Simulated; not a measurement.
# The energy per atom of AlIn2N3 (Cmc2_1)

A reference phase for chemical potentials: AlIn2N3 (Cmc2_1).

Program: an electronic-structure code. Level of theory: plane-wave PAW DFT, PBEsol; relaxation of a reference phase for chemical potentials; PAW set soft_1. Results are calculated unless marked as measured.

**1. Set-up**

The structure is orthorhombic, space group Cmc2_1 (No. 36). Conventional cell: a = 10.296 Å, b = 5.926 Å, c = 5.500 Å, α = 90.00°, β = 90.00°, γ = 90.00°. Al has 4 N at 1.90 to 1.92 Å nearest. Nearest to In lie 4 N at 2.18 to 2.20 Å. Nearest to N lie 1 Al at 1.90 Å and 3 In at 2.18 to 2.20 Å. Nearest to N lie 2 Al at 1.91 to 1.92 Å and 2 In at 2.19 Å. Farther neighbours and most contacts between anions are not listed.

Structure file:

```xyz
12
Lattice="5.1481 -2.9629 0.0000 5.1481 2.9629 0.0000 0.0000 0.0000 5.5000" Properties=species:S:1:pos:R:3 pbc="T T T"
Al    5.1481    0.9408    2.6907
Al    5.1481   -0.9408    5.4407
In    6.8146   -1.9344    2.6792
In    3.4816   -1.9344    2.6792
In    3.4816    1.9344    5.4292
In    6.8146    1.9344    5.4292
N     6.7019   -1.8841    4.8710
N     3.5943   -1.8841    4.8710
N     3.5943    1.8841    2.1210
N     6.7019    1.8841    2.1210
N     5.1481    0.7784    4.6050
N     5.1481   -0.7784    1.8550
```

**2. Reference phase**

Cell and atoms are relaxed together, until forces and stress fall under their thresholds.

Input file pbesol/input.yaml:

```yaml
crystal:
  lattice:
    - [5.1481021, -2.962873, 0.0]
    - [5.1481021, 2.962873, 0.0]
    - [0.0, 0.0, 5.500038]
  atoms:
    - { symbol: Al, position: [0.341243, 0.658757, 0.489218] }
    - { symbol: Al, position: [0.658757, 0.341243, 0.989218] }
    - { symbol: In, position: [0.988295, 0.335413, 0.487121] }
    - { symbol: In, position: [0.664587, 0.011705, 0.487121] }
    - { symbol: In, position: [0.011705, 0.664587, 0.987121] }
    - { symbol: In, position: [0.335413, 0.988295, 0.987121] }
    - { symbol: "N", position: [0.968855, 0.332959, 0.885637] }
    - { symbol: "N", position: [0.667041, 0.031145, 0.885637] }
    - { symbol: "N", position: [0.031145, 0.667041, 0.385637] }
    - { symbol: "N", position: [0.332959, 0.968855, 0.385637] }
    - { symbol: "N", position: [0.368643, 0.631357, 0.837266] }
    - { symbol: "N", position: [0.631357, 0.368643, 0.337266] }
basis:
  ecutwfc: 420
  xc_grid: 2
hamiltonian:
  xc: pbesol
  pseudopotentials: { kind: paw, paw: { folder: soft_1 }, xc_functional: pbe }
kpoints:
  mp_grid: { grid: [5, 5, 5] }
scf:
  occupations: { method: fermi_dirac, width: 0.01 }
  max_iter: 150
output:
  forces: true
  stress: true
relax:
  f_tol: 0.01
  max_steps: 60
  cell: {}
checkpoint:
  write: "../pbesol.run"
  compress: false
  write_wavefunctions: false
  write_every: 100000
```

The run is started by

```sh
> dft run input.yaml --threads 4 --pin off --max-ram 7536MiB --backend cpu --events-out ev --progress --plain --runs-dir out
```

Numbers of over 12 decimals in the logs are rounded to 6 here.

The log of the run:

```text
[... repeated set-up lines and file paths are left out, and long positions are rounded to six places ...]
Engine: dft, aarch64-unknown-linux-gnu
Pseudopotentials: kind: paw
Pseudopotential: Al, paw, valence charge 3, recommended cutoff 420 eV (normal), soft_1/Al.paw
Pseudopotential: In, paw, valence charge 13, recommended cutoff 420 eV (normal), soft_1/In.paw
Pseudopotential: N, paw, valence charge 5, recommended cutoff 420 eV (normal), soft_1/N.paw
Functional definition: PBEsol
  exchange = pbesol_x
  correlation = pbesol_c
Crystal: 12 atoms, lattice volume = 167.786 Å³
Basis set: ecut = 420 eV, 3247 PW (Γ), exchange–correlation on 80×80×80 points (8 copies of the dense FFT grid, shifted against one another)
Bands: 56, of which v1, the nominal top of the filled ones, is band 44 counted from 1 (43 counted from 0)
Symmetry: 4 space group operations
Space group: Cmc21 (ITA 36), of the structure as read, at distance tolerance 5.5e-5 Å
k-points: 27 of 125 (time reversal used)
Non-local potential: Al, projectors of the file, l = 0: 2, l = 1: 2, l = 2: 1
Non-local potential: In, projectors of the file, l = 0: 2, l = 1: 2, l = 2: 2, l = 3: 1
Non-local potential: N, projectors of the file, l = 0: 2, l = 1: 2, l = 2: 1
PAW form: soft (Blöchl's): semilocal exchange-correlation on the pseudo side does not see the compensation charge
PAW frozen core: Al, regenerated for the run's functional, and the local potential with it (the file was generated under x = pbe(κ = 0.804, μ = 0.219515), c = pbe(β = 0.066725))
PAW frozen core: In, regenerated for the run's functional, and the local potential with it (the file was generated under x = pbe(κ = 0.804, μ = 0.219515), c = pbe(β = 0.066725))
PAW frozen core: N, regenerated for the run's functional, and the local potential with it (the file was generated under x = pbe(κ = 0.804, μ = 0.219515), c = pbe(β = 0.066725))
PAW one-centre angular grid: Al, 110 points (default); XC on 64 Gauss nodes
PAW one-centre angular grid: In, 590 points (default); XC on 64 Gauss nodes
PAW one-centre angular grid: N, 110 points (default); XC on 64 Gauss nodes
Initial density: superposition of atomic densities (chi_scale 0.1, normalization cell, long waves kept (reshape's long-wave potential 0.07 eV rms))
Initial wavefunctions: pseudopotential atomic-orbital guess
Functional: x = pbesol(κ = 0.804, μ = 0.123457), c = pbesol(β = 0.046)
SCF iter   1: F=—  HF=-25431.120113 eV  |F-HF|=—  |Δ(HF+E_count)|=         —  Δρ=7.86e-2  dr2=1.33e1  ethr=3.10e-3  ⟨swp⟩=6.1  Hψ=5820  notcnv=0  defer=18
preconditioner: auto → Resta (q_TF=auto, 2.450 Å⁻¹)  ε∞=4.3  [insulator: Δε(μ)=1.662 eV  Ē_g=14.744 eV  σ=0.010 eV  W_gap=1.00  n_scr=46 (ndim 8)  ℏωp=26.9 eV  f_vac=0.000  D(μ)=0.00/eV (n_scr^D=0)  ε∞_Penn≈4.3]
SCF iter   2: F=—  HF=-25428.241095 eV  |F-HF|=—  |Δ(HF+E_count)|=    2.88e0  Δρ=3.72e-2  dr2=2.80e0  ethr=3.10e-3  ⟨swp⟩=2.3  Hψ=2424  notcnv=0  defer=136
SCF iter   3: F=—  HF=-25427.479926 eV  |F-HF|=—  |Δ(HF+E_count)|=   7.61e-1  Δρ=7.21e-3  dr2=8.61e-2  ethr=3.10e-3  ⟨swp⟩=2.0  Hψ=2048  notcnv=0  defer=136
SCF iter   4: F=—  HF=-25427.471339 eV  |F-HF|=—  |Δ(HF+E_count)|=   8.59e-3  Δρ=1.27e-3  dr2=2.69e-3  ethr=9.79e-5  ⟨swp⟩=2.7  Hψ=2439  notcnv=0  defer=133
SCF iter   5: F=—  HF=-25427.472931 eV  |F-HF|=—  |Δ(HF+E_count)|=   1.59e-3  Δρ=3.19e-4  dr2=2.09e-4  ethr=3.06e-6  ⟨swp⟩=3.0  Hψ=2758  notcnv=0  defer=133
SCF iter   6: F=—  HF=-25427.472989 eV  |F-HF|=—  |Δ(HF+E_count)|=   5.74e-5  Δρ=8.36e-5  dr2=9.76e-6  ethr=2.37e-7  ⟨swp⟩=2.0  Hψ=2399  notcnv=0  defer=133
SCF iter   7: F=—  HF=-25427.472921 eV  |F-HF|=—  |Δ(HF+E_count)|=   6.76e-5  Δρ=2.01e-5  dr2=5.85e-7  ethr=1.11e-8  ⟨swp⟩=2.0  Hψ=2408  notcnv=0  defer=133
SCF iter   8: F=-25427.472921 eV  HF=-25427.472921 eV  |F-HF|=8.08e-10  |Δ(HF+E_count)|=   7.67e-8  Δρ=4.11e-6  dr2=2.67e-8  ethr=1.14e-10  ⟨swp⟩=4.0  Hψ=5182  notcnv=0
SCF 1 converged in 8 iterations: F = -25427.472921 eV  dr2 = 2.67e-8
  greatest PAW one-centre occupation: 0.984 electrons in one spin orbital (limit 2), on the In atom at site 2 (counted from 0), in its partial waves of l = 2
relax step   1: F+E_penalty+E_count = -25427.47292115 eV  Δ(F+E_penalty+E_count) = +0.000e0 eV  max|allowed force component| = 1.490e-1 eV/Å  Δτ_max = 0.0000 Å  P = -4.600 GPa  Ω = 167.786 Å³  (8 SCF iters, dr2 threshold 1.00e-7 eV, accepted)
[... the SCF cycles and remarks between the steps are left out from here to the last step ...]
relax step   2: F+E_penalty+E_count = -25427.55886749 eV  Δ(F+E_penalty+E_count) = -8.595e-2 eV  max|allowed force component| = 9.495e-2 eV/Å  Δτ_max = 0.0168 Å  P = +0.118 GPa  Ω = 162.572 Å³  energy of the carried Pulay correction = +6.881e-3 eV  (6 SCF iters, dr2 threshold 1.20e-6 eV, accepted)
relax step   3: F+E_penalty+E_count = -25427.56055193 eV  Δ(F+E_penalty+E_count) = -1.684e-3 eV  max|allowed force component| = 3.232e-2 eV/Å  Δτ_max = 0.0052 Å  P = -0.115 GPa  Ω = 162.801 Å³  energy of the carried Pulay correction = +6.574e-3 eV  (6 SCF iters, dr2 threshold 5.63e-7 eV, accepted)
relax step   4: F+E_penalty+E_count = -25427.56091187 eV  Δ(F+E_penalty+E_count) = -3.599e-4 eV  max|allowed force component| = 3.223e-3 eV/Å  Δτ_max = 0.0021 Å  P = -0.021 GPa  Ω = 162.702 Å³  energy of the carried Pulay correction = +6.706e-3 eV  (6 SCF iters, dr2 threshold 7.06e-8 eV, accepted)
relax step   5: F+E_penalty+E_count = -25427.55520545 eV  Δ(F+E_penalty+E_count) = +5.706e-3 eV  max|allowed force component| = 3.196e-3 eV/Å  Δτ_max = 0.0000 Å  P = -0.090 GPa  Ω = 162.702 Å³  stress off target by 1.10e-1 GPa  SCF on the basis re-selected at this cell (its energy is not comparable with the rows above)  (6 SCF iters)
relax step   6: F+E_penalty+E_count = -25427.55536071 eV  Δ(F+E_penalty+E_count) = -1.553e-4 eV  max|allowed force component| = 1.023e-3 eV/Å  Δτ_max = 0.0007 Å  P = -0.002 GPa  Ω = 162.610 Å³  energy of the carried Pulay correction = +1.223e-4 eV  (6 SCF iters, dr2 threshold 3.04e-8 eV, accepted)
iter 1 solved again at ethr=4.83e-8 eV; its pass at ethr=3.10e-3 eV (dr2=4.25e-5 eV) is discarded
SCF iter   1: F=—  HF=-25427.555298 eV  |F-HF|=—  |Δ(HF+E_count)|=         —  Δρ=3.31e-6  dr2=4.01e-9  ethr=4.83e-8  ⟨swp⟩=4.6  Hψ=10752  notcnv=0
eigensolver tolerance schedule: the retry pair's looser diagonalisation over-reported the residual by 10594.47 of it (diagonalisation noise at 0.20 of the residual, at the tolerance the schedule requests for it); [...]
SCF iter   2: F=—  HF=-25427.555207 eV  |F-HF|=—  |Δ(HF+E_count)|=   9.06e-5  Δρ=1.66e-6  dr2=1.03e-9  ethr=4.56e-12  ⟨swp⟩=3.0  Hψ=3277  notcnv=0
SCF iter   3: F=—  HF=-25427.555207 eV  |F-HF|=—  |Δ(HF+E_count)|=  8.19e-10  Δρ=8.29e-7  dr2=2.29e-10  ethr=1.18e-12  ⟨swp⟩=2.0  Hψ=1864  notcnv=0
iter 4 did not close the SCF: its close was put off for the readings that it lacked (scf_convergence_deferred on its scf_iter line)
SCF iter   4: F=-25427.555207 eV  HF=-25427.555207 eV  |F-HF|=0.00e0  |Δ(HF+E_count)|=  3.46e-10  Δρ=1.18e-7  dr2=9.22e-12  ethr=1.00e-12  ⟨swp⟩=1.0  Hψ=1512  notcnv=0
iter 5 did not close the SCF: its close was put off for the readings that it lacked (scf_convergence_deferred on its scf_iter line)
SCF iter   5: F=-25427.555207 eV  HF=-25427.555207 eV  |F-HF|=7.28e-12  |Δ(HF+E_count)|=    0.00e0  Δρ=2.52e-8  dr2=7.69e-13  ethr=1.00e-12  ⟨swp⟩=1.0  Hψ=1512  notcnv=0
iter 6 did not close the SCF: its close was put off for the readings that it lacked (scf_convergence_deferred on its scf_iter line)
SCF iter   6: F=-25427.555207 eV  HF=-25427.555207 eV  |F-HF|=3.64e-12  |Δ(HF+E_count)|=  7.28e-12  Δρ=9.35e-9  dr2=8.31e-14  ethr=1.00e-12  ⟨swp⟩=1.0  Hψ=1512  notcnv=0
iter 7 did not close the SCF: its close was put off for the readings that it lacked (scf_convergence_deferred on its scf_iter line)
SCF iter   7: F=-25427.555207 eV  HF=-25427.555207 eV  |F-HF|=7.28e-12  |Δ(HF+E_count)|=  7.28e-12  Δρ=3.75e-9  dr2=1.12e-14  ethr=1.00e-12  ⟨swp⟩=1.0  Hψ=1512  notcnv=0
SCF iter   8: F=-25427.555207 eV  HF=-25427.555207 eV  |F-HF|=3.64e-12  |Δ(HF+E_count)|=  3.64e-12  Δρ=1.30e-9  dr2=1.38e-15  ethr=1.00e-12  ⟨swp⟩=1.0  Hψ=3132  notcnv=0
SCF 7 converged in 8 iterations: F = -25427.555207 eV  dr2 = 1.38e-15
relax step   7: F+E_penalty+E_count = -25427.55520745 eV  Δ(F+E_penalty+E_count) = +1.533e-4 eV  max|allowed force component| = 1.025e-3 eV/Å  Δτ_max = 0.0000 Å  P = -0.003 GPa  Ω = 162.610 Å³  stress off target by 1.00e-2 GPa  SCF on the basis re-selected at this cell (its energy is not comparable with the rows above)  (8 SCF iters)
basis re-selected at this cell: Δ(F+E_penalty+E_count) = +1.533e-4 eV, ΔP = -0.001 GPa vs the last step (what re-selecting the basis moved, of the pressure what is left beyond the Pulay correction that the steps carried, after the strain that the cell walked [...]
SCF converged after 8 iterations
Free energy (F): -25427.555207 eV
Harris-Foulkes:  -25427.555207 eV  (|F-HF|=3.64e-12)
Internal energy: -25427.555207 eV  (E = F + TS)
E sigma→0 (E₀):  -25427.555207 eV
Fermi energy:    9.405160 eV
--- Per-component energies (eV) ---
  E_band       = 25.555430
  E_kinetic    = 1698.559431
  E_local      = -5400.925483  (includes V_loc(G=0)·N_el)
  E_nonlocal   = 1550.018792
  E_hartree    = 2147.051533
  E_xc         = -993.196147
  E_vxc        = -865.560562  (∫ρ·V_xc dr)
  E_paw        = -18214.198335  (= ΣΔE_a)
  E_vpaw       = -1250.645089  (= ΣTr[D̂ρ^β])
  E_aug_tail   = 0.005276  (compensation charges beyond the density's cutoff)
  E_ewald      = -6216.020759
  E_core_change = 1.150485  (= ΣΔE_core)
  E_smearing   = -0.000000  (= −TS)
  E_closure    = -0.000000  (closes the sum)
  Σ components = -25427.555207   (vs F -25427.555207, Δ=0.00e0)
--- Forces (eV/Å), atoms counted from 1 ---
  atom   1  Al    -0.00000000     0.00102471    -0.00007321
  atom   2  Al     0.00000000    -0.00102471    -0.00007321
  atom   3  In     0.00016815    -0.00012760    -0.00005581
  atom   4  In    -0.00016815    -0.00012760    -0.00005581
  atom   5  In    -0.00016815     0.00012760    -0.00005581
  atom   6  In     0.00016815     0.00012760    -0.00005581
  atom   7  N     -0.00083131     0.00025578    -0.00021682
  atom   8  N      0.00083131     0.00025578    -0.00021682
  atom   9  N      0.00083131    -0.00025578    -0.00021682
  atom  10  N     -0.00083131    -0.00025578    -0.00021682
  atom  11  N      0.00000000     0.00079759     0.00062025
  atom  12  N      0.00000000    -0.00079759     0.00062025
  max |Σ_I F_I| component: 3.58e-6 eV/Å
--- Stress (GPa, compression-positive) ---
       -0.010047       0.000000       0.000000
        0.000000      -0.000249       0.000000
        0.000000       0.000000       0.001230
  P = ⅓ Tr σ = -0.0030 GPa (-0.030 kbar)
--- Relaxed structure (5 steps of the walk, 5 accepted, 2 SCFs on fresh bases) ---
  F+E_penalty+E_count = -25427.55520745 eV   max|allowed force component| = 1.025e-3 eV/Å   (the final SCF, on the basis selected at the relaxed cell)
  cell:  # Å, volume = 162.6095 Å³
    - [5.093767, -2.931404, 0.0]
    - [5.093767, 2.931404, 0.0]
    - [0.0, 0.0, 5.445043]
  atoms:
    - { symbol: Al, position: [0.340726, 0.659274, 0.489278] }
    - { symbol: Al, position: [0.659274, 0.340726, 0.989278] }
    - { symbol: In, position: [0.988437, 0.335531, 0.487258] }
    - { symbol: In, position: [0.664469, 0.011563, 0.487258] }
    - { symbol: In, position: [0.011563, 0.664469, 0.987258] }
    - { symbol: In, position: [0.335531, 0.988437, 0.987258] }
    - { symbol: N, position: [0.970486, 0.332770, 0.884878] }
    - { symbol: N, position: [0.667230, 0.029514, 0.884878] }
    - { symbol: N, position: [0.029514, 0.667230, 0.384878] }
    - { symbol: N, position: [0.332770, 0.970486, 0.384878] }
    - { symbol: N, position: [0.367210, 0.632790, 0.838450] }
    - { symbol: N, position: [0.632790, 0.367210, 0.338450] }
```

The job ended after 43 s (4 threads of Arm Neoverse V1, shared host; peak memory 0.59 GiB; 2.8 min of CPU time).

Relaxation path:

| step | energy less that of the first step (eV) | largest force component (eV/Å) | pressure (GPa) | volume (Å³) |
| --- | --- | --- | --- | --- |
| 1 | 0.0000 | 0.1490 | -4.60 | 167.79 |
| 2 | -0.0859 | 0.0949 | 0.12 | 162.57 |
| 3 | -0.0876 | 0.0323 | -0.11 | 162.80 |
| 4 | -0.0880 | 0.0032 | -0.02 | 162.70 |
| 5 | -0.0823 | 0.0032 | -0.09 | 162.70 |
| 6 | -0.0824 | 0.0010 | 0.00 | 162.61 |
| 7* | -0.0823 | 0.0010 | 0.00 | 162.61 |

Relaxation steps marked * repeat the geometry before them on a plane-wave basis chosen anew for their cell, so energy and pressure can jump there. The log counts 2 steps on a newly chosen plane-wave basis, not all of them marked here; energy and pressure can jump at such steps.

The run keeps the 4 symmetry operations that it works with, so distortions that break them were not tested.

| conventional cell, symmetrised | before | after | change |
| --- | --- | --- | --- |
| a (Å) | 10.296 | 10.188 | -1.1 % |
| b (Å) | 5.926 | 5.863 | -1.1 % |
| c (Å) | 5.500 | 5.445 | -1.0 % |
| volume (Å³/atom) | 13.98 | 13.55 | -3.1 % |

The atoms that moved most (Å, as changes of fractional coordinates times the final cell):

| atom | dx | dy | dz | length |
| --- | --- | --- | --- | --- |
| N12 | 0.000 | -0.008 | 0.006 | 0.011 |
| N11 | 0.000 | 0.008 | 0.006 | 0.011 |
| N8 | -0.007 | -0.005 | -0.004 | 0.010 |
| N9 | -0.007 | 0.005 | -0.004 | 0.010 |
| N7 | 0.007 | -0.005 | -0.004 | 0.010 |
| N10 | 0.007 | 0.005 | -0.004 | 0.010 |

The relaxed structure:

```xyz
12
Lattice="5.0938 -2.9314 0.0000 5.0938 2.9314 0.0000 0.0000 0.0000 5.4450" Properties=species:S:1:pos:R:3 pbc="T T T"
Al    5.0938    0.9338    2.6641
Al    5.0938   -0.9338    5.3867
In    6.7440   -1.9139    2.6531
In    3.4435   -1.9139    2.6531
In    3.4435    1.9139    5.3757
In    6.7440    1.9139    5.3757
N     6.6385   -1.8694    4.8182
N     3.5491   -1.8694    4.8182
N     3.5491    1.8694    2.0957
N     6.6385    1.8694    2.0957
N     5.0938    0.7785    4.5654
N     5.0938   -0.7785    1.8429
```

This step gave:

| Property | Result |
| --- | --- |
| energy per atom on the program's zero | -2118.9629 eV |

The relaxation ends with a largest force component of 0.0010 eV/Å and a pressure of 0.00 GPa.

**3. Summary of results**

```
formation energy from Al (fcc), In (body-centred tetragonal) and N (N2 molecule) : -0.475 eV/atom
volume per atom, start and end                                                   : 13.98 and 13.55 Å³
cell vectors at the end, lengths                                                 : 5.877, 5.877, 5.445 Å
```

In words: The cell shrank by 3.1 % in volume. First to last step the energy falls by 0.082 eV, across changes of basis; the largest move, 0.011 Å, is that of N12 and 1 other atom alike. The energy per atom is on the program's own zero and has a meaning only in differences between runs alike.

[Logs are printed without paths, hosts, clocks, repeated set-up lines and the standing remarks that a program may print on its own settings, such as how far it seeks lower states.]

[Elemental Th, Pa, Ac and Ra were run at their measured lattice, without relaxation.]

[Hosts, paths, dates, database ids (printed as entryN), source tags and the programs' standing remarks are cut or masked in the printed files.]
